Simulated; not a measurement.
**V_O in SnO2 (P4_2/mnm): charge-transition levels and formation energies**

Wanted: the transition levels of a vacancy in SnO2 (P4_2/mnm), from a cell of 24 host atoms with 1 O taken out.

Program: an electronic-structure code. Level of theory: place-levels on PBEsol runs: charge-transition levels and formation energies with image-charge correction and potential alignment at the atomic sites; PAW set soft_1. Results are calculated unless marked as measured.

**What experiment says.**

“Effect of Cu F Co-doping on the Properties of AgSnO2 Contact” (2019, pmc:6679235) quotes from earlier work for SnO2, rutile (undoped SnO2, literature value): band gap (band gap of intrinsic SnO2, quoted experimental value) 3.6 eV [Literature value cited in passing in the theory part; measurement method, temperature and …].

## (1) The starting structure

The cell holds 23 atoms: 8 Sn and 15 O. Cell: a = 6.743 Å, b = 6.743 Å, c = 6.424 Å, α = 90.0°, β = 90.0°, γ = 90.0°. It derives from SnO2 (space group P4_2/mnm). Nearest the centre at fractional (0.194, 0.500, 0.500): Sn16 at 2.07 Å, Sn13 at 2.07 Å, Sn1 at 2.07 Å, O22 at 2.61 Å, O8 at 2.92 Å, O20 at 2.92 Å, O18 at 2.92 Å, O6 at 2.92 Å.

Structure file:

```xyz
23
Lattice="4.7678 4.7678 0.0000 -4.7678 4.7678 0.0000 0.0000 0.0000 6.4238" Properties=species:S:1:pos:R:3 pbc="T T T"
Sn   -2.3839    2.3839    1.6060
Sn    2.3839    2.3839    1.6060
Sn    0.0000    0.0000    0.0000
Sn    0.0000    4.7678    0.0000
O    -3.8442    3.8442    1.6060
O     0.9237    3.8442    1.6060
O    -0.9237    0.9237    1.6060
O    -0.9237    5.6915    1.6060
O     1.4602    1.4602    0.0000
O     1.4602    6.2281    0.0000
O    -1.4602    3.3076    0.0000
O     3.3076    3.3076    0.0000
Sn   -2.3839    2.3839    4.8179
Sn    2.3839    2.3839    4.8179
Sn    0.0000    0.0000    3.2119
Sn    0.0000    4.7678    3.2119
O    -3.8442    3.8442    4.8179
O     0.9237    3.8442    4.8179
O    -0.9237    0.9237    4.8179
O    -0.9237    5.6915    4.8179
O     1.4602    1.4602    3.2119
O     1.4602    6.2281    3.2119
O     3.3076    3.3076    3.2119
```

Known beforehand: the electronic dielectric constant, (4.60, 4.60, 4.91), and the static one, (13.48, 13.48, 10.42), from a response run on this crystal (DFPT, PBEsol) at that run's own cell.

The cell's shortest repeat is 6.4 Å.

## (2) The runs of each charge state

Levels follow from differences of total energies between charge states, each relaxed by itself.

Each atom starts 0.03 Å or so off its site in a random direction: a symmetric start keeps its symmetry, and would miss off-centre moves and Jahn–Teller distortions. Forces are taken at one point at (¼, ¼, ¼). The cell holds 1 electron more than the neutral one, with a uniform background that keeps it neutral on the whole. The electron count is odd, so at least one spin is unpaired; this run locks the moment at 1 μB.

The sampling was tested on the host first: at the k-points planned (1x1x1 shifted 0.25 0.25 0.25) its energy lies -0.002 eV an atom from the dense-mesh value, under the bound of 0.02 eV set for this test; that bounds the host's error, not the defect's.

One state's input; the others differ in charge, spin, start and seed, and in occupations where the table says so.

The input, qm1_M1.relax/input.yaml:

```yaml
crystal:
  lattice:
    - [4.76781196, 4.76781196, 0.0]
    - [-4.76781196, 4.76781196, 0.0]
    - [0.0, 0.0, 3.21190258]
  atoms:
    - { symbol: Sn, position: [0.0, 0.5, 0.5] }
    - { symbol: Sn, position: [0.5, 0.0, 0.5] }
    - { symbol: Sn, position: [0.0, 0.0, 0.0] }
    - { symbol: Sn, position: [0.5, 0.5, 0.0] }
    - { symbol: O, position: [0.0, 0.80627215, 0.5] }
    - { symbol: O, position: [0.5, 0.30627215, 0.5] }
    - { symbol: O, position: [0.0, 0.19372785, 0.5] }
    - { symbol: O, position: [0.5, 0.69372785, 0.5] }
    - { symbol: O, position: [0.30627215, 0.0, 0.0] }
    - { symbol: O, position: [0.80627215, 0.5, 0.0] }
    - { symbol: O, position: [0.19372785, 0.5, 0.0] }
    - { symbol: O, position: [0.69372785, 0.0, 0.0] }
  supercell: [1, 1, 2]
  defects: [{ vacancy: 22 }]
total_charge: -1
basis:
  ecutwfc: 420
  xc_grid: 2
hamiltonian:
  xc: pbesol
  pseudopotentials: { kind: paw, paw: { folder: soft_1 }, xc_functional: pbe }
kpoints:
  mp_grid: { grid: [1, 1, 1], shift: [0.25, 0.25, 0.25] }
magnetization:
  spin_polarized: true
  initial_magnetization: 1
  spin_locking: { lock_magnetization: hard }
scf:
  occupations: { method: fixed }
  max_iter: 60
output:
  forces: true
  charged_corrections: { epsilon: [4.6, 4.6, 4.91], static_epsilon: [13.48, 13.48, 10.42] }
relax:
  f_tol: 0.02
  max_steps: 80
  random_displacement: { amplitude: 0.03, seed: 6157 }
checkpoint:
  write: "../qm1_M1.relax.run"
  compress: false
  write_wavefunctions: true
  write_every: 100000
```

Run with:

```bash
dft run input.yaml --threads 4 --pin off --max-ram 15073MiB --backend cpu --events-out ev --progress --plain --runs-dir out
```

The relaxed structure is kept and the sampling changed to a 2×2×2 shifted mesh.

The run of this state that the levels use, under PBEsol:

The input, qm1_M1.point/input.yaml:

```yaml
crystal:
  checkpoint: "../qm1_M1.relax.run"
  host: checkpoint
total_charge: -1
basis:
  ecutwfc: 420
  xc_grid: 2
hamiltonian:
  xc: pbesol
  pseudopotentials: { kind: paw, paw: { folder: soft_1 }, xc_functional: pbe }
kpoints:
  mp_grid: { grid: [2, 2, 2], shift: [0.5, 0.5, 0.5] }
magnetization:
  spin_polarized: true
  initial_magnetization: 1
  spin_locking: { lock_magnetization: hard }
scf:
  occupations: { method: fermi_dirac, width: 0.01 }
  max_iter: 60
output:
  forces: true
  eigenvalues: true
  charged_corrections:
    epsilon: [4.6, 4.6, 4.91]
    static_epsilon: [13.48, 13.48, 10.42]
    defect_position: [0.193728, 0.5, 0.5]
  eigenstates: { localisation: true }
  populations: true
  efg: {}
  band_densities: [{ bands: [v1, v1] }, { bands: [c1, c1] }]
  write_density: true
  write_potential: true
  volumetric_format: npy
  elf: true
checkpoint:
  read: "../qm1_M1.relax.run"
  write: "../qm1_M1.point.run"
  compress: false
  write_wavefunctions: false
  write_every: 100000
```

Relaxations under PBEsol at one point at (¼, ¼, ¼); times on 4 threads of Arm Neoverse V1, shared host:

| charge | moment (μB) | occupations | outcome | steps | largest displacement against the far atoms (Å) | time |
| --- | --- | --- | --- | --- | --- | --- |
| −1 | 1 | fixed | converged | 9 | 0.22 | 27 s |
| 0 | 0 | fixed | converged | 6 | 0.06 | 9.9 s |
| +1 | 1 | fixed | converged | 7 | 0.11 | 20 s |

Single points under PBEsol at a 2×2×2 shifted mesh; times on 4 threads of Arm Neoverse V1, shared host:

| charge | moment (μB) | occupations | outcome | time |
| --- | --- | --- | --- | --- |
| −1 | 1 | fermi-dirac | converged | 26 s |
| 0 | 0 | fermi-dirac | converged | 8.1 s |
| +1 | 1 | fermi-dirac | converged | 20 s |

Distances (Å) from the ideal centre to the nearest atoms after relaxation with PBEsol:

| charge | moment (μB) | 1. | 2. | 3. | 4. | 5. | 6. |
| --- | --- | --- | --- | --- | --- | --- | --- |
| −1 | 1 | Sn 1.86 | Sn 1.94 | Sn 2.15 | O 2.73 | O 2.89 | O 2.89 |
| 0 | 0 | Sn 2.02 | Sn 2.02 | Sn 2.05 | O 2.65 | O 2.88 | O 2.89 |
| +1 | 1 | Sn 2.12 | Sn 2.16 | Sn 2.17 | O 2.54 | O 2.83 | O 2.86 |

## (3) Placing the levels, PBEsol, a 2×2×2 shifted mesh

A charged cell interacts with its images and the background, and its potential has another zero than the host's. place-levels removes the first by a point-charge model, screened by the static dielectric constant since the ions have relaxed around the charge, and the second by comparing potentials at atoms far from the defect.

The host is a run of the defect-free crystal in the same cutoffs, grids and k-points, so that basis and sampling errors cancel in part in the differences. Its band edges come from a run of the primitive cell that searches the zone for them. Chemical potentials are energies per atom of O (O2 molecule), run with the same functional and cutoff.

The input, levels.point.yaml:

```yaml
host:
  run: host.point.run
  levels_from: { run: edges.point.run }
states: [qm1_M1.point.run, q0.point.run, qp1_M1.point.run]
geometry_from:
  qm1_M1.point.run: qm1_M1.relax.run
  q0.point.run: q0.relax.run
  qp1_M1.point.run: qp1_M1.relax.run
  host.point.run: host.relax.run
chemical_potentials:
  O:
    energy: -558.291301
    dataset: <sha256 of the dataset>
epsilon: [4.6, 4.6, 4.91]
static_epsilon: [13.48, 13.48, 10.42]
vertical:
  - { from: qm1_M1.point.run, to: qm1_M1.point_neutral.run }
  - { from: qp1_M1.point.run, to: qp1_M1.point_neutral.run }
```

Run with:

```bash
dft place-levels levels.point.yaml -- --threads 4 --pin off --max-ram 15073MiB
```

Numbers of over 12 decimals in the logs are rounded to 6 here.

Output:

```text
[... repeated set-up lines and file paths are left out, and long positions are rounded to six places ...]
(+1/0) 1.072 eV above the valence edge, in the conduction band
(0/-1) 1.082 eV above the valence edge (+2.922 eV without the band-filling correction), in the conduction band
formation energy of charge +1: +3.033 eV with the Fermi level at the valence edge
formation energy of charge 0: +4.105 eV with the Fermi level at the valence edge
formation energy of charge -1: +5.186 eV with the Fermi level at the valence edge
vertical -1 to 0: no energy, since no alignment is typed
  the change from vertical[0].from (qm1_M1.point.run) to vertical[0].to (qm1_M1.point_neutral.run): by its potential at epsilon [4.6, 4.6, 4.91] it stands at 0.333 0.499 0.487, with an rms radius of about 2.9 Å (2.1 1.3 1.6 Å across the planes of the cell's [...]
vertical +1 to 0: no energy, since no alignment is typed
  the change from vertical[1].from (qp1_M1.point.run) to vertical[1].to (qp1_M1.point_neutral.run): by its potential at epsilon [4.6, 4.6, 4.91] it stands at 0.144 0.499 0.497, with an rms radius of about 2.6 Å (1.6 1.3 1.6 Å across the planes of the cell's [...]
  edges by pbesol of host.levels_from (edges.point.run), its mesh sampled to repeats of 28.61 Å (the valence edge +0.296 eV and the conduction edge -1.886 eV from those of the host's own run), gap 0.932 eV; the host is sampled to repeats of 18.63 Å
  the defect's cells are sampled to repeats of 18.63 Å, like sampling
  charge +1: -56020.7839 eV with its correction of -0.008 eV, at epsilon [13.48, 13.48, 10.42], aligned at sites: -0.2563 eV, mean over 11 atomic sites at or beyond 3.21 Å from the host's site at [0.1937, 0.4960, 0.4999] by the defect at [0.1937, 0.5000, [...]
  charge 0: +0.000 eV for its dipole among its images, +0.000 omitted
  charge -1: -55998.5401 eV with its correction of +0.381 eV, at epsilon [13.48, 13.48, 10.42], aligned at sites: -0.1325 eV, mean over 11 atomic sites at or beyond 3.21 Å from the host's site at [0.1937, 0.4960, 0.4999] by the defect at [0.1937, 0.5000, [...]
  of states[2] (qp1_M1.point.run): it parts from the run at its places by a charge that spreads by about 1.6 Å along one vector (1.1 Å or more is wide), by its potential at epsilon [4.6, 4.6, 4.91], taken for that of held ions (one typed too small widens it), [...]
  of states[1] (q0.point.run): its displacements don't fall off away from the defect: farther atoms stand 0.033 Å off the host's places. [...]
  of states[0] (qm1_M1.point.run): it parts from the run at its places by a charge that spreads by about 2.1 Å along one vector (1.2 Å or more is wide), by its potential at epsilon [4.6, 4.6, 4.91], taken for that of held ions (one typed too small widens it), [...]
  of vertical[0].from (qm1_M1.point.run): its displacements don't fall off away from the defect: farther atoms stand 0.012 Å off the host's places. [...]
  of vertical[0].to (qm1_M1.point_neutral.run): its displacements don't fall off away from the defect: farther atoms stand 0.012 Å off the host's places. [...]
  of vertical[1].from (qp1_M1.point.run): its displacements don't fall off away from the defect: farther atoms stand 0.019 Å off the host's places. [...]
  of vertical[1].to (qp1_M1.point_neutral.run): its displacements don't fall off away from the defect: farther atoms stand 0.019 Å off the host's places. [...]
```

Elapsed: 0.27 s, on 4 threads of Arm Neoverse V1, shared host.

Under PBEsol the gap is 0.93 eV, (+1/0) 1.07 (outside the gap), (0/−1) 1.08 (outside the gap) (with band filling) eV.

Levels between the charges placed, in eV above the valence top:

|  | gap (eV) | (+1/0) | (0/−1) |
| --- | --- | --- | --- |
| PBEsol | 0.93 | 1.07 | 1.08 |

Corrections by state:

| charge | moment (μB) | image terms and alignment (eV) | band filling (eV) | ε used | over the lowest of its charge, as the program ranks them, band filling apart (eV) |
| --- | --- | --- | --- | --- | --- |
| +1 | 1.0 | -0.008 | - | principal values (10.42, 13.48, 13.48) | 0.000 |
| 0 | 0.0 | 0.000 | - | - | 0.000 |
| −1 | 1.0 | 0.381 | -1.840 | principal values (10.42, 13.48, 13.48) | 0.000 |

The charged structures listed were also run neutral, and place-levels reads from each pair, by the potential or the spins, how wide the charge is by which they differ; that can be the carrier of either run.

| charge | rms radius (Å) | spread where it is widest against the cell (Å) | wide from (Å) | reading |
| --- | --- | --- | --- | --- |
| +1 | 2.6 | 1.61 | 1.11 | wide |
| −1 | 2.9 | 2.07 | 1.17 | wide |

The neutral runs of these pairs need not share the spin of the lowest neutral state, and very wide values only mean spread over the cell.

From the program's caveats on the states, each cut to its opening words:

- charge +1 (1 μB): it parts from the run at its places by a charge that spreads by about 1.6 Å along one vector (1.1 Å or more is wide), by its potential at epsilon [4.6, 4.6, [...]
- charge +1 (1 μB): its alignment with the host at atomic sites is doubtful: the mean over the far sites moves by -0.0910 eV from their farther parts to their nearer, more than [...]
- charge +1 (1 μB): the far atoms show a dipole or second moment of the defect's charge, for which the correction takes or leaves out 0.13 eV: further moments aren't read, and the [...]
- charge +1 (1 μB): its displacements don't fall off away from the defect: farther atoms stand 0.019 Å off the host's places
- charge 0: its displacements don't fall off away from the defect: farther atoms stand 0.033 Å off the host's places
- charge −1 (1 μB): it parts from the run at its places by a charge that spreads by about 2.1 Å along one vector (1.2 Å or more is wide), by its potential at epsilon [4.6, 4.6, [...]
- charge −1 (1 μB): a band-filling correction moves a carrier to the host's band edge, which changes its energy by -1.840 eV
- charge −1 (1 μB): its displacements don't fall off away from the defect: farther atoms stand 0.012 Å off the host's places

The host's formation energy from the elements is -1.739 eV per atom; it sets how far the chemical potentials can move.

Formation energies (eV), O-rich (Δμ(O) = 0.00 eV, Δμ(Sn) = -5.22 eV):

| charge | Fermi level at the valence top | at the conduction bottom |
| --- | --- | --- |
| +1 | 3.03 | 3.97 |
| 0 | 4.10 | 4.10 |
| −1 | 5.19 | 4.25 |

Formation energies (eV), Sn-rich (Δμ(Sn) = 0.00 eV, Δμ(O) = -2.61 eV):

| charge | Fermi level at the valence top | at the conduction bottom |
| --- | --- | --- |
| +1 | 0.42 | 1.36 |
| 0 | 1.50 | 1.50 |
| −1 | 2.58 | 1.64 |

## (4) Effect of the sampling

The relaxations' own energies give the levels at their sampling, for comparison.

The input, levels.relax_mesh.yaml:

```yaml
host:
  run: host.relax.run
  levels_from: { run: edges.relax.run }
states: [qm1_M1.relax.run, q0.relax.run, qp1_M1.relax.run]
chemical_potentials:
  O:
    energy: -558.291301
    dataset: <sha256 of the dataset>
```

Run with:

```bash
dft place-levels levels.relax_mesh.yaml -- --threads 4 --pin off --max-ram 15073MiB
```

Output:

```text
(+1/0) 1.074 eV above the valence edge, in the conduction band
[...]
formation energy of charge +1: +3.030 eV with the Fermi level at the valence edge
formation energy of charge 0: +4.103 eV with the Fermi level at the valence edge
formation energy of charge -1: +5.182 eV with the Fermi level at the valence edge
  edges by pbesol of host.levels_from (edges.relax.run), its mesh sampled to repeats of 28.61 Å (the valence edge +0.339 eV and the conduction edge -1.900 eV from those of the host's own run), gap 0.932 eV; the host is sampled to repeats of 9.31 Å
[... the lines on each state left out ...]
```

Elapsed: 0.11 s, on 4 threads.

Levels between neighbouring charges, in eV above the valence top:

|  | gap (eV) | (+1/0) | (0/−1) |
| --- | --- | --- | --- |
| one point at (¼, ¼, ¼) | 0.93 | 1.07 | 1.08 |
| a 2×2×2 shifted mesh | 0.93 | 1.07 | 1.08 |

Going from one point at (¼, ¼, ¼) to a 2×2×2 shifted mesh moves the levels that carry no band-filling term by up to 0.00 eV and formation energies against the elements by up to 0.00 eV; band-filling terms, which differ between samplings, are in these energies.

## (5) Levels against the band edges, PBEsol, k-mesh 1x1x1 Gamma

The energy is taken again at the zone centre alone, on the same structure.

The input, qm1_M1.s0/input.yaml:

```yaml
crystal:
  checkpoint: "../qm1_M1.relax.run"
  host: checkpoint
total_charge: -1
basis:
  ecutwfc: 420
  xc_grid: 2
hamiltonian:
  xc: pbesol
  pseudopotentials: { kind: paw, paw: { folder: soft_1 }, xc_functional: pbe }
kpoints:
  mp_grid: { grid: [1, 1, 1] }
magnetization:
  spin_polarized: true
  initial_magnetization: 1
  spin_locking: { lock_magnetization: hard }
scf:
  occupations: { method: fermi_dirac, width: 0.01 }
  max_iter: 60
output:
  forces: true
  eigenvalues: true
  charged_corrections:
    epsilon: [4.6, 4.6, 4.91]
    static_epsilon: [13.48, 13.48, 10.42]
    defect_position: [0.193728, 0.5, 0.5]
checkpoint:
  read: "../qm1_M1.relax.run"
  write: "../qm1_M1.s0.run"
  compress: false
  write_wavefunctions: false
  write_every: 100000
```

Elapsed: 3.6 s, on 4 threads; peak memory 0.5 GiB.

The input, levels.s0.yaml:

```yaml
host:
  run: host.s0.run
  levels_from: { run: edges.s0.run }
states: [qm1_M1.s0.run, q0.s0.run, qp1_M1.s0.run]
geometry_from:
  qm1_M1.s0.run: qm1_M1.relax.run
  q0.s0.run: q0.relax.run
  qp1_M1.s0.run: qp1_M1.relax.run
  host.s0.run: host.relax.run
chemical_potentials:
  O:
    energy: -558.291301
    dataset: <sha256 of the dataset>
```

Run with:

```bash
dft place-levels levels.s0.yaml -- --threads 4 --pin off --max-ram 15073MiB
```

Output:

```text
(+1/0) 0.051 eV above the valence edge, 0.881 eV under the conduction edge
[...]
formation energy of charge +1: +1.739 eV with the Fermi level at the valence edge
formation energy of charge 0: +1.790 eV with the Fermi level at the valence edge
formation energy of charge -1: +3.260 eV with the Fermi level at the valence edge
  edges by pbesol of host.levels_from (edges.s0.run), its mesh sampled to repeats of 28.61 Å (the valence edge -0.108 eV and the conduction edge -0.026 eV from those of the host's own run), gap 0.932 eV; the host is sampled to repeats of 6.42 Å
[... the lines on each state left out ...]
```

It took 0.17 s on 4 threads.

Under PBEsol the gap is 0.93 eV, (+1/0) 0.05, (0/−1) 1.47 (outside the gap) (with band filling) eV.

## (6) Levels against the band edges, PBEsol, k-mesh 1x1x1 quarter point

The energy is taken again at one point at (¼, ¼, ¼), on the same structure.

qm1_M1.s1/input.yaml, as its differences from qm1_M1.s0/input.yaml of step 5:

```diff
@@ -11,3 +11,3 @@
 kpoints:
-  mp_grid: { grid: [1, 1, 1] }
+  mp_grid: { grid: [1, 1, 1], shift: [0.25, 0.25, 0.25] }
 magnetization:
@@ -17,3 +17,3 @@
 scf:
-  occupations: { method: fermi_dirac, width: 0.01 }
+  occupations: { method: fixed }
   max_iter: 60
@@ -28,3 +28,3 @@
   read: "../qm1_M1.relax.run"
-  write: "../qm1_M1.s0.run"
+  write: "../qm1_M1.s1.run"
   compress: false
```

Elapsed: 2.4 s, on 4 threads; peak memory 0.61 GiB; 8.4 s of CPU time.

The input, levels.s1.yaml:

```yaml
host:
  run: host.s1.run
  levels_from: { run: edges.s1.run }
states: [qm1_M1.s1.run, q0.s1.run, qp1_M1.s1.run]
geometry_from:
  qm1_M1.s1.run: qm1_M1.relax.run
  q0.s1.run: q0.relax.run
  qp1_M1.s1.run: qp1_M1.relax.run
  host.s1.run: host.relax.run
chemical_potentials:
  O:
    energy: -558.291301
    dataset: <sha256 of the dataset>
```

Run with:

```bash
dft place-levels levels.s1.yaml -- --threads 4 --pin off --max-ram 15073MiB
```

Output:

```text
(+1/0) 1.074 eV above the valence edge, in the conduction band
[...]
formation energy of charge +1: +3.030 eV with the Fermi level at the valence edge
formation energy of charge 0: +4.103 eV with the Fermi level at the valence edge
formation energy of charge -1: +5.182 eV with the Fermi level at the valence edge
[...]
[... the lines on each state left out ...]
```

Run time: 0.18 s. Hardware: 4 threads.

Under PBEsol the gap is 0.93 eV, (+1/0) 1.07 (outside the gap), (0/−1) 1.08 (outside the gap) (with band filling) eV; the stage before (PBEsol, at other k-points) gave a gap of 0.93 eV and levels within 1.02 eV of these.

[end of part 1 of 2]

[Logs are printed without paths, hosts, clocks, repeated set-up lines and the standing remarks that a program may print on its own settings, such as how far it seeks lower states.]

[Hosts, paths, dates, database ids (printed as entryN), source tags and the programs' standing remarks are cut or masked in the printed files.]

[Where a table of states has a column of steps, it counts the stored structures, which are thinned; the runs took as many ionic steps or more.]

[A defect's name tells the site on which it was built; relaxed atoms can leave that site.]

[For some hosts the program warned that the k-mesh of the response run may be too coarse for force constants and the static dielectric constant; such warnings are not shown here.]
